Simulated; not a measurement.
# Ba2WCoO6: unfolded bands

Wanted: the spectral function A(k,E) of Ba2WCoO6 along the parent's path. Spin–orbit coupling is left out of the bands unless a step names it.

Calculated with an electronic-structure code; DFT, r2SCAN+U, plane-wave PAW, default files, scalar-relativistic.

In doubt: on Fe and Co compounds r2SCAN can change the orbital order between nearby geometries, unless the shell is half filled, which bears on forces and vibrations.

## Step 1: The structure

It takes space group Immm (No. 71, orthorhombic). Conventional cell: a = 5.824 Å, b = 5.833 Å, c = 8.221 Å, α = 90.00°, β = 90.00°, γ = 90.00°. Nearest to W lie 6 O at 1.96 Å. Nearest to Ba lie 12 O at 2.91 to 2.92 Å. Nearest to Co lie 6 O at 2.15 to 2.16 Å. O has 1 W at 1.96 Å and 1 Co at 2.15 Å and 4 Ba at 2.91 to 2.92 Å nearest. Nearest to O lie 1 W at 1.96 Å and 1 Co at 2.16 Å and 4 Ba at 2.91 Å. Farther neighbours and most contacts between anions are not listed.

## Step 2: Unfolding onto the small cell

The supercell folds the bands of 2 small cells together. Projecting each state on the small cell's wave vectors undoes that and gives the initial-state part of what angle-resolved photoemission maps, without matrix elements.

input.yaml

```yaml
crystal:
  lattice:
    - [-2.9119557549, 2.9163781909, 4.1103831937]
    - [2.9119557549, -2.9163781909, 4.1103831937]
    - [2.9119557549, 2.9163781909, -4.1103831937]
  atoms:
    - { symbol: W, position: [0.5, 0.0, 0.5] }
    - { symbol: Ba, position: [0.2494935, 0.2494935, 0.0] }
    - { symbol: Ba, position: [0.7505065, 0.7505065, 0.0] }
    - { symbol: Co, position: [0.0, 0.5, 0.5], spin: 2.0 }
    - { symbol: O, position: [0.73887825, 0.23887825, 0.5] }
    - { symbol: O, position: [0.2620255, 0.76202, 0.0240455] }
    - { symbol: O, position: [0.7379745, 0.76202, 0.4999945] }
    - { symbol: O, position: [0.2620255, 0.23798, 0.5000055] }
    - { symbol: O, position: [0.7379745, 0.23798, 0.9759545] }
    - { symbol: O, position: [0.26112175, 0.76112175, 0.5] }
magnetization:
  spin_polarized: true
kpoints:
  mp_grid: { grid: [8, 8, 8] }
  band_path:
    path:
      - [[0.0, 0.0, 0.0], [0.5, 0.5, -0.5], [0.375471, 0.624529, -0.375471]]
      - [[-0.375471, 0.375471, 0.375471], [0.0, 0.0, 0.0], [0.375853, -0.375853, 0.375853]]
      - [[0.624147, 0.375853, -0.375853], [0.5, 0.5, -0.5]]
      - [[0.0, 0.0, 0.0], [0.0, 0.5, 0.0], [0.25, 0.25, 0.25], [0.5, 0.0, 0.0], [0.0, 0.0, 0.0]]
    npoints: 5
scf:
  occupations: { method: fermi_dirac, width: 0.05 }
  n_extra_bands: 13
hamiltonian:
  xc: r2scan
  pseudopotentials: { kind: paw }
  hubbard: [{ species: Co, l: d, u_eff: 1.6 }]
output:
  forces: true
  stress: true
  dos:
    projected: true
    de: 0.05
    e_range: [-30, 12]
    nscf_kmesh: { grid: [12, 12, 12] }
  fatbands: true
  eigenstates:
    kpoints:
      - [0.0, 0.0, 0.0]
      - [0.0, 0.0, 0.062555]
      - [0.0, 0.0, 0.12511]
      - [0.0, 0.0, 0.187665]
      - [0.0, 0.0, 0.25022]
      - [0.0, 0.0, 0.312775]
      # [... 46 more points ...]
      - [-0.37566, -0.37478, 0.3749]
      - [-0.43805, -0.43717, 0.43729]
    e_range: [-9.0, 4.0]
    unfold: { supercell_matrix: [[-1, 0, 1], [1, 0, 1], [0, 1, -1]] }
```

Started as:

```bash
dft run input.yaml --threads 4 --pin off --max-ram 10240MiB --backend cpu --events-out ev --progress --plain --runs-dir out
```

Numbers of over 12 decimals in the logs are rounded to 6 here.

Output:

```text
W: projections on atomic orbitals take those of the free atom [Kr 4d10 4f14] 5s2 5p6 5d4 6s2, of charge +0.00 (hamiltonian.pseudopotentials.projection_atoms); the dataset's partial waves leave at most 6.5e-5 of an orbital's norm unspanned inside its sphere
Ba: projections on atomic orbitals take those of the free atom [Kr 4d10] 5s2 5p6 6s2, of charge +0.00 (hamiltonian.pseudopotentials.projection_atoms); the dataset's partial waves leave at most 9.7e-6 of an orbital's norm unspanned inside its sphere
Co: projections on atomic orbitals take those of the free atom [Ne] 3s2 3p6 3d7 4s2, of charge +0.00 (hamiltonian.pseudopotentials.projection_atoms); the dataset's partial waves leave at most 1.4e-6 of an orbital's norm unspanned inside its sphere
O: projections on atomic orbitals take those of the free atom [He] 2s2 2p4, of charge +0.00 (hamiltonian.pseudopotentials.projection_atoms); the dataset's partial waves leave at most 1.9e-8 of an orbital's norm unspanned inside its sphere
scf.n_extra_bands = 13 over 44 filled bands (N_el = 87.0): the run solves 57 bands
Engine: dft, x86_64-unknown-linux-gnu
Pseudopotentials: kind: paw
Pseudopotential: W, paw, valence charge 14, recommended cutoff 500 eV (meta_gga), W.paw
Pseudopotential: Ba, paw, valence charge 10, recommended cutoff 500 eV (meta_gga), Ba.paw
Pseudopotential: Co, paw, valence charge 17, recommended cutoff 500 eV (meta_gga), Co.paw
Pseudopotential: O, paw, valence charge 6, recommended cutoff 500 eV (meta_gga), O.paw
Functional definition: r2SCAN
  parameter k0 = 0.174
  parameter k1 = 0.065
  parameter a1 = 4.9479
  exchange = r2scan_x(k0 = k0, k1 = k1, a1 = a1)
  correlation = r2scan_c
Crystal: 10 atoms, lattice volume = 139.627 Å³
Basis set: ecut = 500 eV, 3527 PW (Γ), exchange–correlation on 180×180×180 points (64 copies of the dense FFT grid, shifted against one another)
Bands: 57, of which v1, the nominal top of the filled ones, is band 44 counted from 1 (43 counted from 0)
Symmetry: 8 space group operations
Space group: Immm (ITA 71), of the structure as read, at distance tolerance 5.2e-5 Å
Magnetic group: BNS 71.533 (UNI 631), of the structure as read, at distance tolerance 5.2e-5 Å
k-points: 95 of 512
Non-local potential: W, projectors of the file, l = 0: 3, l = 1: 2, l = 2: 2, l = 3: 1
Non-local potential: Ba, projectors of the file, l = 0: 3, l = 1: 2, l = 2: 2, l = 3: 2
Non-local potential: Co, projectors of the file, l = 0: 3, l = 1: 2, l = 2: 3, l = 3: 1
Non-local potential: O, projectors of the file, l = 0: 2, l = 1: 2, l = 2: 1
PAW form: soft (Blöchl's): semilocal exchange-correlation on the pseudo side does not see the compensation charge
PAW frozen core: W, regenerated for the run's functional (the file was generated under x = pbe(κ = 0.804, μ = 0.219515), c = pbe(β = 0.066725))
PAW frozen core: Ba, regenerated for the run's functional (the file was generated under x = pbe(κ = 0.804, μ = 0.219515), c = pbe(β = 0.066725))
PAW frozen core: Co, regenerated for the run's functional (the file was generated under x = pbe(κ = 0.804, μ = 0.219515), c = pbe(β = 0.066725))
PAW frozen core: O, regenerated for the run's functional (the file was generated under x = pbe(κ = 0.804, μ = 0.219515), c = pbe(β = 0.066725))
PAW one-centre angular grid: W, 590 points (default); XC on 160 Gauss nodes
PAW one-centre angular grid: Ba, 302 points (default); XC on 160 Gauss nodes
PAW one-centre angular grid: Co, 590 points (default); XC on 160 Gauss nodes
PAW one-centre angular grid: O, 302 points (default); XC on 160 Gauss nodes
Initial density: superposition of atomic densities (chi_scale 0.1, normalization cell, long waves kept (reshape's long-wave potential 0.01 eV rms))
Starting moments: Σ|m| = 2 μB on 1 of 10 sites
Initial wavefunctions: pseudopotential atomic-orbital guess
Functional: x = r2scan, c = r2scan; τ floored in thin density (d = 2e-4 eV/Å³)
SCF iter   1: F=—  HF=-30891.162664 eV  |F-HF|=—  |Δ(HF+E_count)|=         —  Δρ=1.97e-1 (↑8.47e-2 ↓1.97e-1)  dr2=1.25e2  dr2_τ=4.38e-1  dr2_m=4.56e0  M=0.674 μB ∫|m|=0.702 μB  β_m=0.30  ethr=3.10e-3  ⟨swp⟩=10.6  Hψ=57749  notcnv=0  defer=65
preconditioner: auto → Kerker (q_TF=auto, 2.521 Å⁻¹)  [metal: Δε(μ)=0.004 eV  Ē_g=13.266 eV  σ=0.050 eV  W_gap=0.02  n_scr=26 (ndim 8)  ℏωp=25.7 eV  f_vac=0.000  D(μ)=8.44/eV (n_scr^D=64)]
spin=Collinear: Kerker preconditioning applied to the charge; magnetization (m = ρ↑ − ρ↓) channel mixes plain (no charge-response kernel on spin).
SCF iter   2: F=—  HF=-30881.337906 eV  |F-HF|=—  |Δ(HF+E_count)|=    9.82e0  Δρ=1.04e-1 (↑4.28e-2 ↓1.04e-1)  dr2=1.85e1  dr2_τ=1.87e-1  dr2_m=4.08e0  M=3.000 μB ∫|m|=3.039 μB  β_m=1.00  ethr=3.10e-3  ⟨swp⟩=4.0  Hψ=25794  notcnv=0  defer=996  κ⁻¹=1.0e0(r=1)
SCF iter   3: F=—  HF=-30878.467963 eV  |F-HF|=—  |Δ(HF+E_count)|=    2.87e0  Δρ=3.05e-2 (↑2.92e-2 ↓3.05e-2)  dr2=8.72e0  dr2_τ=1.22e-1  dr2_m=6.36e-3  M=3.000 μB ∫|m|=3.071 μB  β_m=0.30  ethr=3.10e-3  ⟨swp⟩=3.3  Hψ=23581  notcnv=0  defer=1114  κ⁻¹=1.2e-2(r=2)
SCF iter   4: F=—  HF=-30878.417692 eV  |F-HF|=—  |Δ(HF+E_count)|=   5.03e-2  Δρ=2.35e-2 (↑2.03e-2 ↓2.35e-2)  dr2=2.09e0  dr2_τ=1.16e-1  dr2_m=1.56e-2  M=2.999 μB ∫|m|=3.067 μB  β_m=0.30  ethr=3.10e-3  ⟨swp⟩=4.6  Hψ=28050  notcnv=0  defer=1335  κ⁻¹=3.3e-4(r=3)
SCF iter   5: F=—  HF=-30878.479643 eV  |F-HF|=—  |Δ(HF+E_count)|=   6.20e-2  Δρ=2.36e-2 (↑7.84e-3 ↓2.36e-2)  dr2=1.11e0  dr2_τ=1.64e-2  dr2_m=1.20e-1  M=3.000 μB ∫|m|=3.190 μB  β_m=1.00  ethr=2.41e-3  ⟨swp⟩=3.8  Hψ=22230  notcnv=0  defer=1308  κ⁻¹=3.0e-4(r=4)
SCF iter   6: F=—  HF=-30878.565471 eV  |F-HF|=—  |Δ(HF+E_count)|=   8.58e-2  Δρ=1.75e-2 (↑9.24e-3 ↓1.75e-2)  dr2=7.26e-1  dr2_τ=1.05e-2  dr2_m=3.92e-2  M=3.000 μB ∫|m|=3.242 μB  β_m=1.00  ethr=1.28e-3  ⟨swp⟩=3.9  Hψ=17227  notcnv=0  defer=1338  κ⁻¹=3.2e-5(r=5)
SCF iter   7: F=—  HF=-30878.717538 eV  |F-HF|=—  |Δ(HF+E_count)|=   1.52e-1  Δρ=1.21e-2 (↑6.83e-3 ↓1.21e-2)  dr2=3.35e-1  dr2_τ=5.67e-3  dr2_m=3.75e-2  M=3.000 μB ∫|m|=3.165 μB  β_m=1.20  ethr=8.35e-4  ⟨swp⟩=3.4  Hψ=15770  notcnv=0  defer=1357
Mixer restart at iter 7: flushing history
spin-set hold released at iteration 7 (site moments contracting): the magnetisation degrees of freedom join the quasi-Newton model from the next iteration; the mixer history was flushed
SCF iter   8: F=—  HF=-30878.928124 eV  |F-HF|=—  |Δ(HF+E_count)|=   2.11e-1  Δρ=8.66e-3 (↑5.55e-3 ↓8.66e-3)  dr2=1.42e-1  dr2_τ=1.73e-3  dr2_m=4.42e-3  M=3.000 μB ∫|m|=3.135 μB  β_m=1.20  ethr=3.85e-4  ⟨swp⟩=2.9  Hψ=21699  notcnv=0  defer=1363  κ⁻¹=1.0e0(r=1)
SCF iter   9: F=—  HF=-30879.174072 eV  |F-HF|=—  |Δ(HF+E_count)|=   2.46e-1  Δρ=5.19e-3 (↑5.19e-3 ↓3.91e-3)  dr2=4.58e-2  dr2_τ=1.08e-3  dr2_m=3.76e-3  M=3.000 μB ∫|m|=3.111 μB  β_m=1.20  ethr=1.63e-4  ⟨swp⟩=3.2  Hψ=19429  notcnv=0  defer=1367  κ⁻¹=2.5e-1(r=2)
[...]
SCF 1 converged in 22 iterations: F = -30879.402151 eV  dr2 = 4.48e-8
  greatest PAW one-centre occupation: 1.007 electrons in one spin orbital (limit 2), on the Co atom at site 3 (counted from 0), in its partial waves of l = 1
Symmetry: 4 space group operations
k-points: 150 of 512
Initial density: read from a saved state, or passed on in memory by an earlier SCF of this step, an earlier step, the calling program or the single point that the run made first
Starting moments: Σ|m| = 2 μB on 1 of 10 sites; this step starts from the density that it was given
[...]
preconditioner: auto → Resta (q_TF=auto, 2.521 Å⁻¹)  ε∞=4.5  [insulator: Δε(μ)=1.751 eV  Ē_g=14.143 eV  σ=0.050 eV  W_gap=1.00  n_scr=26 (ndim 8)  ℏωp=26.5 eV  f_vac=0.002  D(μ)=0.00/eV (n_scr^D=0)  ε∞_Penn≈4.5]
spin=Collinear: Resta preconditioning applied to the charge; magnetization (m = ρ↑ − ρ↓) channel mixes plain (no charge-response kernel on spin).
[...]
SCF iter   4: F=-30879.417714 eV  HF=-30879.417723 eV  |F-HF|=8.74e-6  |Δ(HF+E_count)|=   7.53e-4  Δρ=5.55e-5 (↑5.55e-5 ↓5.27e-5)  dr2=7.08e-6  dr2_τ=2.26e-7  dr2_m=2.88e-7  M=3.000 μB ∫|m|=3.078 μB  ethr=2.42e-7  ⟨swp⟩=1.8  Hψ=50239  notcnv=0
SCF iter   5: F=-30879.417720 eV  HF=-30879.417721 eV  |F-HF|=6.40e-7  |Δ(HF+E_count)|=   2.23e-6  Δρ=1.57e-5 (↑1.42e-5 ↓1.57e-5)  dr2=7.08e-7  dr2_τ=1.48e-8  dr2_m=2.22e-8  M=3.000 μB ∫|m|=3.078 μB  ethr=1.44e-8  ⟨swp⟩=2.0  Hψ=49233  notcnv=0
SCF iter   6: F=-30879.417721 eV  HF=-30879.417721 eV  |F-HF|=1.75e-8  |Δ(HF+E_count)|=   1.48e-7  Δρ=3.70e-6 (↑3.70e-6 ↓2.26e-6)  dr2=1.94e-8  dr2_τ=4.15e-10  dr2_m=4.60e-9  M=3.000 μB ∫|m|=3.078 μB  ethr=1.15e-10  ⟨swp⟩=2.5  Hψ=47843  notcnv=0
SCF iter   7: F=-30879.417721 eV  HF=-30879.417721 eV  |F-HF|=1.75e-8  |Δ(HF+E_count)|=  3.27e-11  Δρ=3.70e-6 (↑3.70e-6 ↓2.27e-6)  dr2=1.94e-8  dr2_τ=4.18e-10  dr2_m=4.58e-9  M=3.000 μB ∫|m|=3.078 μB  ethr=2.23e-11  ⟨swp⟩=1.7  Hψ=57531  notcnv=0
SCF 2 converged in 7 iterations: F = -30879.417721 eV  dr2 = 1.94e-8
Initial wavefunctions: those read from a saved state, or passed on in memory by an earlier step or the calling program
iter 1 solved again at ethr=2.21e-11 eV; its pass at ethr=3.10e-3 eV (dr2=1.92e-8 eV) is discarded
SCF iter   1: F=-30879.417721 eV  HF=-30879.417721 eV  |F-HF|=1.75e-8  |Δ(HF+E_count)|=         —  Δρ=3.69e-6 (↑3.69e-6 ↓2.27e-6)  dr2=1.94e-8  dr2_τ=4.19e-10  dr2_m=4.57e-9  M=3.000 μB ∫|m|=3.078 μB  β_m=1.20  ethr=2.21e-11  ⟨swp⟩=2.0  Hψ=51603  notcnv=0  defer=5
preconditioner: auto → Resta (q_TF=auto, 2.521 Å⁻¹)  ε∞=4.5  [insulator: Δε(μ)=1.831 eV  Ē_g=14.144 eV  σ=0.050 eV  W_gap=1.00  n_scr=26 (ndim 8)  ℏωp=26.5 eV  f_vac=0.002  D(μ)=0.00/eV (n_scr^D=0)  ε∞_Penn≈4.5]
spin=Collinear: Resta preconditioning applied to the charge; magnetization (m = ρ↑ − ρ↓) channel mixes plain (no charge-response kernel on spin).
SCF iter   2: F=-30879.417721 eV  HF=-30879.417721 eV  |F-HF|=1.46e-11  |Δ(HF+E_count)|=   3.93e-9  Δρ=8.11e-7 (↑6.93e-7 ↓8.11e-7)  dr2=2.09e-9  dr2_τ=1.48e-10  dr2_m=8.14e-11  M=3.000 μB ∫|m|=3.078 μB  ethr=2.21e-11  ⟨swp⟩=10.3  Hψ=71955  notcnv=0
SCF 3 converged in 2 iterations: F = -30879.417721 eV  dr2 = 2.09e-9
Symmetry: 2 space group operations
k-points: 260 of 512
iter 1 solved again at ethr=2.64e-11 eV; its pass at ethr=1.15e-6 eV (dr2=2.30e-8 eV) is discarded
SCF iter   1: F=-30879.417721 eV  HF=-30879.417721 eV  |F-HF|=1.46e-11  |Δ(HF+E_count)|=         —  Δρ=8.11e-7 (↑6.93e-7 ↓8.11e-7)  dr2=2.09e-9  dr2_τ=1.47e-10  dr2_m=8.17e-11  M=3.000 μB ∫|m|=3.078 μB  ethr=2.64e-11  ⟨swp⟩=1.7  Hψ=335290  notcnv=0
spin=Collinear: Resta preconditioning applied to the charge; magnetization (m = ρ↑ − ρ↓) channel mixes plain (no charge-response kernel on spin).
WARN: iteration 1: there is no memory in which an SCF minimises its free energy, or in which one mixes in the place of another whose close was not accepted (`scf.algorithm`, `scf.convergence.dm_fallback`, `scf.lower_state_search`): it takes a memory limit of about 13.34 GiB, over the 9.60 GiB that it is held to. This SCF is mixed; the run can end on another state than with more memory, one of a higher free energy, or [...]
SCF iter   2: F=-30879.417721 eV  HF=-30879.417721 eV  |F-HF|=5.18e-9  |Δ(HF+E_count)|=   2.77e-9  Δρ=1.42e-6 (↑1.06e-6 ↓1.42e-6)  dr2=5.77e-9  dr2_τ=9.54e-11  dr2_m=1.37e-10  M=3.000 μB ∫|m|=3.078 μB  ethr=2.40e-12  ⟨swp⟩=2.0  Hψ=104798  notcnv=0
SCF 4 converged in 2 iterations: F = -30879.417721 eV  dr2 = 5.77e-9
NSCF: frozen V_eff on 49 k-points
NSCF: frozen V_eff on 476 k-points
[...]
SCF converged after 2 iterations
Stability not told: the lowest value that the SCF's own minimisation read on its close, 5.1e-2 (residual 6.8e-4), is positive but too near zero to vouch for directions that it does not look along: no lower mode is shown, and none is ruled out
Magnetization: 3.0000 μB (45.0000 up, 42.0000 down)
Absolute magnetization: 3.0760 μB (∫|ρ↑−ρ↓|, with the PAW one-centre terms)
Spin contamination: 0.0090 ħ² per cell (⟨S²⟩ above its minimum at these occupations)
Per-site moments (μB) at R_I (Å): [(0.011477, 0.809131), (-0.00186202, 1.200044), (-0.00186202, 1.200044), (2.650740, 0.885481), (0.035960, 0.810052), (0.035321, 0.809131), (0.035321, 0.809131), (0.035321, 0.809131), (0.035321, 0.809131), (0.035960, 0.810052)]
Free energy (F): -30879.417721 eV
Harris-Foulkes:  -30879.417721 eV  (|F-HF|=1.46e-11)
Internal energy: -30879.417721 eV  (E = F + TS)
E sigma→0 (E₀):  -30879.417721 eV
Fermi energy:    11.161052 eV
--- Per-component energies (eV) ---
  E_band       = -644.738022
  E_kinetic    = 2279.586503
  E_local      = -7659.679480  (includes V_loc(G=0)·N_el)
  E_nonlocal   = 860.758216
  E_hartree    = 3071.528399
  E_xc         = -1158.961407
  E_vxc        = -1413.986725  (∫ρ·V_xc dr)
  E_hubbard    = 0.240620  (on-site DFT+U / exact-exchange correction)
  E_vhub       = -5.291142  (the Hubbard potential's part of the band-sum identity)
  E_paw        = -21580.438901  (= ΣΔE_a)
  E_vpaw       = -931.518627  (= ΣTr[D̂ρ^β])
  E_aug_tail   = 0.005906  (compensation charges beyond the density's cutoff)
  E_vtau       = 82.331658  (kinetic-family band-sum trace: ∫τ·v_τ [+ j·A + Jᵃ·Aᵃ] dr)
  E_ewald      = -6691.523608
  E_core_change = -0.933969  (= ΣΔE_core)
  E_smearing   = -0.000000  (= −TS)
  E_closure    = 0.000000  (closes the sum)
  Σ components = -30879.417721   (vs F -30879.417721, Δ=0.00e0)
--- Forces (eV/Å), atoms counted from 1 ---
  atom   1  W      0.00000000     0.00000000     0.00000000
  atom   2  Ba     0.00000000     0.03658325    -0.00492937
  atom   3  Ba     0.00000000    -0.03658325     0.00492937
  atom   4  Co     0.00000000     0.00000000     0.00000000
  atom   5  O      0.00000000    -0.02305626    -0.77488333
  atom   6  O      0.52733469     0.51130710     0.01634674
  atom   7  O      0.52733469    -0.51130710    -0.01634674
  atom   8  O     -0.52733469     0.51130710     0.01634674
  atom   9  O     -0.52733469    -0.51130710    -0.01634674
  atom  10  O      0.00000000     0.02305626     0.77488333
  max |Σ_I F_I| component: 2.08e-17 eV/Å
--- Stress (GPa, compression-positive) ---
       -7.449882       0.000000       0.000000
        0.000000      -7.447247      -0.173122
        0.000000      -0.173152      -7.423776
  P = ⅓ Tr σ = -7.4403 GPa (-74.403 kbar)
--- Band table (eV; the first three rows and the last of 300) ---
  k-point 0 ↑: bands = [... 40 lower, 9.0266, 9.0349, 9.3666, 9.3741, 9.3855, 13.0139, 13.0695, 13.0754, ... 9 higher]
  k-point 1 ↑: bands = [... 40 lower, 8.9880, 9.2022, 9.2657, 9.2829, 9.3720, 12.9982, 13.1037, 13.1291, ... 9 higher]
  k-point 2 ↑: bands = [... 40 lower, 8.7821, 9.1211, 9.2144, 9.3469, 9.3558, 12.8983, 13.2709, 13.2865, ... 9 higher]
  k-point 149 ↓: bands = [... 40 lower, 9.6029, 10.1561, 12.4881, 13.4207, 13.5749, 13.5830, 13.7758, 14.0491, ... 9 higher]
Occupation matrices written to <dir>
```

Wall time 7.5 min (4 threads of Intel Xeon 6975P-C (Granite Rapids), shared host); peak memory 7.1 GiB; 29 min of CPU time.

Numbers from this step:

```
free energy                                    : -30879.4177 eV
Fermi energy                                   : 11.16 eV
magnetization                                  : 3.000 μB
absolute magnetization                         : 3.076 μB
symmetry operations                            : 4
pressure                                       : -7.440 GPa
gap on the k-mesh                              : 1.831 eV
zero of energy                                 : valence-band maximum
share of occupied states in no projected shell : 0.0105 of the occupied states in the window
gap on the path                                : 1.831 eV
least direct gap on the path                   : 2.332 eV
valence top on path                            : 0 eV
```

A(k,E), total, spin up over k along the path and E. Zero: valence-band maximum.

Values in eV⁻¹, 12 rows by 16 columns, each cell a mean:
```
0.32 0.60 0.79 0.68 0.78 0.61 0.33 0.32 0.34 0.42 0.43 0.48 0.68 0.62 0.56 0.78
0.76 0.57 0.47 0.69 0.66 0.75 0.79 0.77 0.89 1.12 1.31 1.14 0.69 0.88 1.10 0.70
0.11 0.10 0.10 0.10 0.12 0.11 0.11 0.12 0.12 0.12 0.13 0.12 0.10 0.12 0.13 0.12
0.15 0.13 0.11 0.12 0.13 0.14 0.16 0.15 0.18 0.16 0.16 0.15 0.13 0.13 0.15 0.13
0.73 0.68 0.48 0.67 0.79 0.77 0.90 0.76 1.21 1.04 1.52 1.05 0.76 1.02 1.21 0.87
3.50 2.82 2.50 2.39 2.61 2.68 3.13 3.53 2.76 2.72 1.67 2.60 2.49 2.00 2.29 2.74
3.55 3.10 3.09 2.72 2.12 2.40 3.06 3.54 2.04 0.98 1.18 0.90 2.17 2.21 1.05 1.51
2.77 2.70 2.49 1.40 1.11 1.37 2.26 2.86 1.72 0.93 1.07 1.00 1.61 1.88 0.94 1.20
0.88 1.22 1.52 1.85 1.58 1.81 1.69 0.77 2.65 2.45 2.08 2.23 2.38 1.72 2.27 1.81
0.30 0.76 0.65 1.31 1.52 1.62 0.52 0.28 0.90 1.98 1.07 1.66 1.00 0.80 1.30 1.41
0.26 0.35 0.64 0.73 1.08 0.48 0.22 0.26 0.17 0.51 1.53 0.97 0.67 1.12 1.26 1.16
0.05 0.06 0.09 0.10 0.12 0.08 0.05 0.05 0.06 0.09 0.13 0.11 0.09 0.11 0.12 0.12
```
Columns: k along the path (Å⁻¹) from 0 to 5.77 (not evenly spaced); rows upwards: E (eV) from -7.70 to 4.02.

A(k,E), total, spin dn over k along the path and E. Zero: valence-band maximum.

Values in eV⁻¹, 12 rows by 16 columns, each cell a mean:
```
1.34 1.45 1.74 1.63 1.86 1.40 1.18 1.35 0.88 1.17 1.54 1.45 1.48 1.65 1.56 1.80
0.79 0.86 0.70 0.89 0.71 1.04 1.02 0.79 1.22 1.10 0.95 0.95 0.87 0.81 0.88 0.69
0.63 0.28 0.20 0.16 0.18 0.16 0.39 0.65 0.22 0.16 0.27 0.19 0.16 0.24 0.22 0.19
0.22 0.24 0.26 0.25 0.26 0.25 0.22 0.22 0.23 0.19 0.19 0.18 0.24 0.23 0.19 0.24
1.38 1.17 1.00 1.01 1.22 1.10 1.36 1.42 1.24 1.23 2.03 1.40 0.96 1.53 1.60 1.27
3.62 2.14 1.87 1.75 1.87 1.85 2.84 3.73 2.46 2.22 1.42 2.04 2.11 1.60 1.84 1.96
1.93 2.87 2.72 2.36 1.84 2.32 2.31 1.83 2.14 0.95 0.32 0.72 1.98 1.58 0.56 1.47
2.33 2.09 2.00 1.44 0.75 1.37 2.12 2.33 1.71 1.08 1.15 1.05 1.66 1.61 1.03 0.79
0.55 0.96 1.31 1.57 1.66 1.49 0.81 0.54 1.38 1.96 1.95 2.00 1.60 1.60 2.08 1.82
0.37 0.55 0.51 1.01 1.43 1.16 0.58 0.35 0.84 1.64 1.44 1.61 0.97 0.92 1.49 1.42
0.11 0.21 0.36 0.40 0.54 0.28 0.10 0.11 0.11 0.22 0.63 0.34 0.30 0.52 0.48 0.54
0.04 0.05 0.06 0.06 0.08 0.06 0.04 0.04 0.04 0.06 0.08 0.07 0.06 0.07 0.07 0.08
```
Columns: k along the path (Å⁻¹) from 0 to 5.77 (not evenly spaced); rows upwards: E (eV) from -7.70 to 4.02.

(Part 1 of 2 ends here.)

[Logs are printed without paths, hosts, clocks, repeated set-up lines and the standing remarks that a program may print on its own settings, such as how far it seeks lower states.]

[Hosts, paths, dates, database ids (printed as entryN), source tags and the programs' standing remarks are cut or masked in the printed files.]

[Maps of the electrostatic potential energy from the program leave out the sawtooth potential of an applied field or a dipole correction, so their vacuum need not be flat; work functions include it.]
